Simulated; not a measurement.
# InSe (model structure): what the settings do to the optical spectrum

Settings are changed, step by step, from a base run on InSe (model structure). The structure is a model built here, which may or may not match a known phase.

Main program and level: unnamed code; DFT, PBE, plane-wave PAW, default files, scalar-relativistic, independent-particle optical response without local fields.

**1. Set-up**

The cell holds 4 atoms: 2 In and 2 Se. Cell: a = 4.055 Å, b = 4.055 Å, c = 33.996 Å, α = 90.0°, β = 90.0°, γ = 60.0°. All Ga replaced by In in a single layer of GaSe. Vacuum lies along c. The height across the vacuum is the one that the program set for its solve, not the one typed.

**2. Relaxation**

Spectra hang on bond lengths, so the cell is first brought to its minimum.

This step: DFT, PBE, plane-wave PAW, default files, scalar-relativistic, relaxation.

input.yaml reads:

```yaml
crystal:
  lattice:
    - [4.0549047, 0.0, 0.0]
    - [2.02745236, 3.51165048, 0.0]
    - [0.0, 0.0, 20.74487116]
  atoms:
    - { symbol: In, position: [0.0, 0.0, 0.43689915] }
    - { symbol: In, position: [0.0, 0.0, 0.56304777] }
    - { symbol: Se, position: [0.66666667, 0.66666667, 0.62286881] }
    - { symbol: Se, position: [0.66666667, 0.66666667, 0.37713119] }
  periodic: [true, true, false]
kpoints:
  mp_grid: { grid: [8, 8, 1] }
scf:
  occupations: { method: fermi_dirac, width: 0.05 }
hamiltonian:
  xc: pbe
  pseudopotentials: { kind: paw }
output:
  forces: true
  stress: true
relax:
  f_tol: 0.02
  max_steps: 50
  cell: {}
```

Started as:

```sh
> dft run input.yaml --threads 4 --pin off --max-ram 8192MiB --backend cpu --events-out ev --progress --plain --runs-dir out
```

Numbers of over 12 decimals in the logs are rounded to 6 here.

Output:

```text
[...]
cell:  # Å, volume = 490.8284 Å³
    - [4.083083, -5.8136241993304545e-9, 0]
    - [2.041542, 3.536054, 0]
    - [0, 0, 33.995591]
  atoms:
    - { symbol: In, position: [1.8777666152993363e-17, 1.7955818719827144e-17, 0.263555] }
    - { symbol: In, position: [1.8229767863315086e-17, 1.9051615296481306e-17, 0.346651] }
    - { symbol: Se, position: [0.666667, 0.666667, 0.384158] }
    - { symbol: Se, position: [0.666667, 0.666667, 0.226048] }
[key lines of the parts left out:]
SCF converged after 7 iterations
Free energy (F): -22135.939675 eV
Fermi energy:    -5.176444 eV
P = ½ c Tr σ = 0.0182 N/m
```

Elapsed: 14 s, on 4 threads of Intel Xeon Platinum 8488C (Sapphire Rapids), shared host; peak memory 0.9 GiB.

With the open boundary the program solves in a cell lengthened to 34.0 Å along the normal; volumes below are of that cell.

Relaxation path:

| step | energy less that of the first step (eV) | largest force component (eV/Å) | volume (Å³) |
| --- | --- | --- | --- |
| 1 | 0.0000 | 1.0381 | 484.08 |
| 2 | -0.1296 | 0.3405 | 488.76 |
| 3 | -0.1468 | 0.1353 | 489.60 |
| 4 | -0.1490 | 0.0268 | 490.53 |
| 5 | -0.1491 | 0.0029 | 490.83 |
| 6* | -0.1494 | 0.0028 | 490.83 |

Relaxation steps marked * repeat the geometry before them on a plane-wave basis chosen anew for their cell, so energy and pressure can jump there.

Forces are held to the 12 operations that the run works with; a distortion that breaks them can't arise in this run.

```
cell as run  before  after  change
      a (Å)   4.055  4.083  +0.7 %
      b (Å)   4.055  4.083  +0.7 %
```

The atoms that moved most (Å, along periodic axes as changes of fractional coordinates times the final cell, across vacuum about the mean position):

```
atom     dx     dy      dz  length
 Se3  0.000  0.000   0.139   0.139
 Se4  0.000  0.000  -0.139   0.139
 In1  0.000  0.000  -0.104   0.104
 In2  0.000  0.000   0.104   0.104
```

The relaxation ends with a largest force component of 0.0028 eV/Å.

**3. Spectrum**

With the density converged, the vertical transitions are summed over the zone.

This step: DFT, PBE, plane-wave PAW, default files, scalar-relativistic, independent-particle optical response without local fields.

input.yaml reads:

```yaml
crystal:
  lattice:
    - [4.0830832647, -5.8e-09, 0.0]
    - [2.0415416374, 3.5360538301, 0.0]
    - [0.0, 0.0, 20.38]
  atoms:
    - { symbol: In, position: [0.0, 0.0, 0.4306943564] }
    - { symbol: In, position: [0.0, 0.0, 0.5693056436] }
    - { symbol: Se, position: [0.6666666667, 0.6666666667, 0.6318699145] }
    - { symbol: Se, position: [0.6666666667, 0.6666666667, 0.3681300855] }
kpoints:
  mp_grid: { grid: [8, 8, 1] }
scf:
  occupations: { method: fixed }
hamiltonian:
  xc: pbe
  pseudopotentials: { kind: paw }
output:
  optics:
    e_range: [0, 15]
    de: 0.05
    sigma: 0.1
    nscf_kmesh: { grid: [15, 15, 1] }
    bands: { spectra_wanted_up_to: 15 }
```

Output:

```text
[...]
Crystal: 4 atoms, lattice volume = 294.246 Å³
Basis set: ecut = 420 eV, 5733 PW (Γ)
Bands: 35, of which v1, the nominal top of the filled ones, is band 29 counted from 1 (28 counted from 0)
[...]
k-points: 10 of 64 (time reversal used)
[...]
SCF 1 converged in 10 iterations: F = -22135.939669 eV  dr2 = 4.36e-13
[...]
SCF converged after 10 iterations
Free energy (F): -22135.939669 eV
[...]
Fermi energy:    -0.958775 eV
[...]
(head of the table of spectra)
# eps_inf(xx yy zz) = 4.143770 4.143770 4.192327
# eps_inf_bands = all
# eps_inf_summed_bands(xx yy zz) = 4.097355 4.097355 4.145881
# eps_inf_completed(xx yy zz) = 4.143770 4.143770 4.192327
# k_sum = mesh_cells
# eps2_relative_error = 0.0011
# eps_inf_relative_error = 0.0039
# f_sum_n_eff(xx yy zz) = 23.689820 23.689820 23.659968 of n_electrons = 58.000000
# f_sum_n_eff_momentum_only(xx yy zz) = 19.230798 19.230798 19.181437
# n_bands = 91
# n_bands_set_by = photon_energy
# valid_up_to_ev = 20.714995
# evaluated_top_ev = 70.100000
# all_electron_strengths = true
# band_completion = completed
# lanczos_steps = 7
# wanted_up_to_ev = 15.000000
# change_inside_cells = 0.0007 (estimated)
```

Wall time 44 s (4 threads); peak memory 1.6 GiB; 2.7 min of CPU time.

Read-outs, printed or worked out from the files:

| Property | Result |
| --- | --- |
| static polarisability along x | 5.099 Å |
| onset (0.5 % absorbance, or the direct gap if higher) | 1.857 eV |
| strongest absorbance peak | 4.193 eV |
| peak absorbance | 24.86 % |
| least direct gap on the mesh | 1.474 eV |
| bands summed | 91 |
| spectra valid up to | 20.71 eV |
| program's estimate of the k-sum error in Im epsilon | 0.11 % |
| electrons in the f-sum | 23.69 |

The absorbance of the free sheet, E ∥ x or y has structure finer than the step of the table below, so its rows give means over 0.5 eV, whole bins alone (the curve runs from 0 to 15 eV). Peaks (eV: height): 4.20: 24.8, 5.05: 16.6, 6.10: 21.5, 8.95: 9.60.

Absorbance of the free sheet, E ∥ x or y against photon energy; means over each step:

photon energy (eV), absorbance of the free sheet, E ∥ x or y (%) and a bar:
```
      1.5        0.0 
      2.0        1.8 ##
      2.5        2.7 ###
      3.0        7.0 #########
      3.5       16.6 #####################
      4.0       23.7 ##############################
      4.5       17.3 ######################
      5.0       14.4 ##################
      5.5       14.0 ##################
      6.0       18.5 #######################
      6.5       15.5 ####################
      7.0       10.7 #############
      7.5        8.5 ###########
      8.0        8.3 ###########
      8.5        5.8 #######
      9.0        7.7 ##########
      9.5        7.6 ##########
     10.0        5.3 #######
     10.5        4.8 ######
     11.0        3.8 #####
     11.5        3.1 ####
     12.0        2.9 ####
     12.5        2.5 ###
     13.0        2.7 ###
     13.5        2.8 ####
     14.0        3.3 ####
     14.5        3.0 ####
```

**4. Line width, 0.03 eV**

The broadening is typed; it stands in for lifetimes and for the finite mesh, and it sets peak heights.

input.yaml, as its differences from that of step 3:

```diff
@@ -21,3 +21,3 @@
     de: 0.05
-    sigma: 0.1
+    sigma: 0.03
     nscf_kmesh: { grid: [15, 15, 1] }
```

Output:

```text
[...]
Crystal: 4 atoms, lattice volume = 294.246 Å³
Basis set: ecut = 420 eV, 5733 PW (Γ)
Bands: 35, of which v1, the nominal top of the filled ones, is band 29 counted from 1 (28 counted from 0)
[...]
k-points: 10 of 64 (time reversal used)
[...]
SCF 1 converged in 10 iterations: F = -22135.939669 eV  dr2 = 4.36e-13
[...]
SCF converged after 10 iterations
Free energy (F): -22135.939669 eV
[...]
Fermi energy:    -0.958775 eV
[...]
(head of the table of spectra)
# eps_inf(xx yy zz) = 4.142892 4.142892 4.190965
# eps_inf_bands = all
# eps_inf_summed_bands(xx yy zz) = 4.095961 4.095961 4.144062
# eps_inf_completed(xx yy zz) = 4.142892 4.142892 4.190965
# k_sum = mesh_cells
# eps2_relative_error = 0.0006
# eps_inf_relative_error = 0.0039
# f_sum_n_eff(xx yy zz) = 23.587098 23.587098 23.551627 of n_electrons = 58.000000
# f_sum_n_eff_momentum_only(xx yy zz) = 19.178612 19.178612 19.133910
# n_bands = 90
# n_bands_set_by = photon_energy
# valid_up_to_ev = 20.799115
# evaluated_top_ev = 69.650000
# all_electron_strengths = true
# band_completion = completed
# lanczos_steps = 7
# wanted_up_to_ev = 15.000000
# change_inside_cells = 0.0008 (estimated)
```

The job ended after 46 s (4 threads; peak memory 1.6 GiB).

Numbers from this step:

- static polarisability along x: 5.097 Å
- onset (0.5 % absorbance, or the direct gap if higher): 1.902 eV
- strongest absorbance peak: 3.647 eV
- peak absorbance: 29.56 %
- bands summed: 90
- spectra valid up to: 20.80 eV
- program's estimate of the k-sum error in Im epsilon: 0.06 %
- electrons in the f-sum: 23.59

The absorbance of the free sheet has structure finer than the step of the table below, so its rows give means over 0.5 eV, whole bins alone (the curve runs from 0 to 15 eV). Peaks (eV: height): base run 4.20: 24.8, 5.05: 16.6, 6.10: 21.5, 8.95: 9.60; line width, 0.03 eV 3.65: 29.5, 3.85: 28.6, 4.20: 28.0, 5.05: 18.5, 6.10: 24.4, 6.60: 17.4, 8.95: 11.4.

The runs together. Absorbance of the free sheet against photon energy; means over each step:

| photon energy (eV) | base run (%) | line width, 0.03 eV (%) |
| --- | --- | --- |
| 1.5 | 0.00119 | 0 |
| 2.0 | 1.79 | 1.80 |
| 2.5 | 2.72 | 2.62 |
| 3.0 | 6.98 | 6.98 |
| 3.5 | 16.6 | 16.6 |
| 4.0 | 23.7 | 23.7 |
| 4.5 | 17.3 | 17.0 |
| 5.0 | 14.4 | 14.4 |
| 5.5 | 14.0 | 13.8 |
| 6.0 | 18.5 | 18.5 |
| 6.5 | 15.5 | 15.5 |
| 7.0 | 10.7 | 10.5 |
| 7.5 | 8.49 | 8.44 |
| 8.0 | 8.32 | 8.41 |
| 8.5 | 5.77 | 5.70 |
| 9.0 | 7.71 | 7.69 |
| 9.5 | 7.59 | 7.66 |
| 10.0 | 5.31 | 5.25 |
| 10.5 | 4.77 | 4.78 |
| 11.0 | 3.80 | 3.77 |
| 11.5 | 3.10 | 3.08 |
| 12.0 | 2.93 | 2.94 |
| 12.5 | 2.52 | 2.51 |
| 13.0 | 2.70 | 2.71 |
| 13.5 | 2.77 | 2.76 |
| 14.0 | 3.30 | 3.33 |
| 14.5 | 3.02 | 2.99 |

The static polarisability stays at 5.10 Å, the least direct gap stays at 1.47 eV, the onset goes from 1.86 to 1.90 eV and the strongest peak goes from 4.19 to 3.65 eV, at about the same cost.

**5. Outcome**

| Quantity | Value |
| --- | --- |
| static polarisability along x | 5.10 Å |
| onset (0.5 % absorbance, or the direct gap if higher) | 1.86 eV |
| strongest absorbance peak | 4.19 eV |
| peak absorbance | 24.9 % |

The static polarisability changes by under 1 % in “line width, 0.03 eV”. In the base run the highest peak of the absorbance is 24.9 % of normally incident light, at 4.19 eV (E ∥ x, up to 15 eV). Excitons and phonon-assisted transitions are missing, and so are local fields; PBE gaps are as a rule too small, which pulls the onset down and the polarisability up. In the base run ε includes the program's bounded estimate of what the bands above those summed add. Spin-orbit coupling is left out although heavy atoms are present. In the base run the cell is 20.4 Å high, and the in-plane polarisability is (ε − 1) times that height over 4π; a run in another cell uses its own height.

[Logs are printed without paths, hosts, clocks, repeated set-up lines and the standing remarks that a program may print on its own settings, such as how far it seeks lower states.]

[Hosts, paths, dates, database ids (printed as entryN), source tags and the programs' standing remarks are cut or masked in the printed files.]
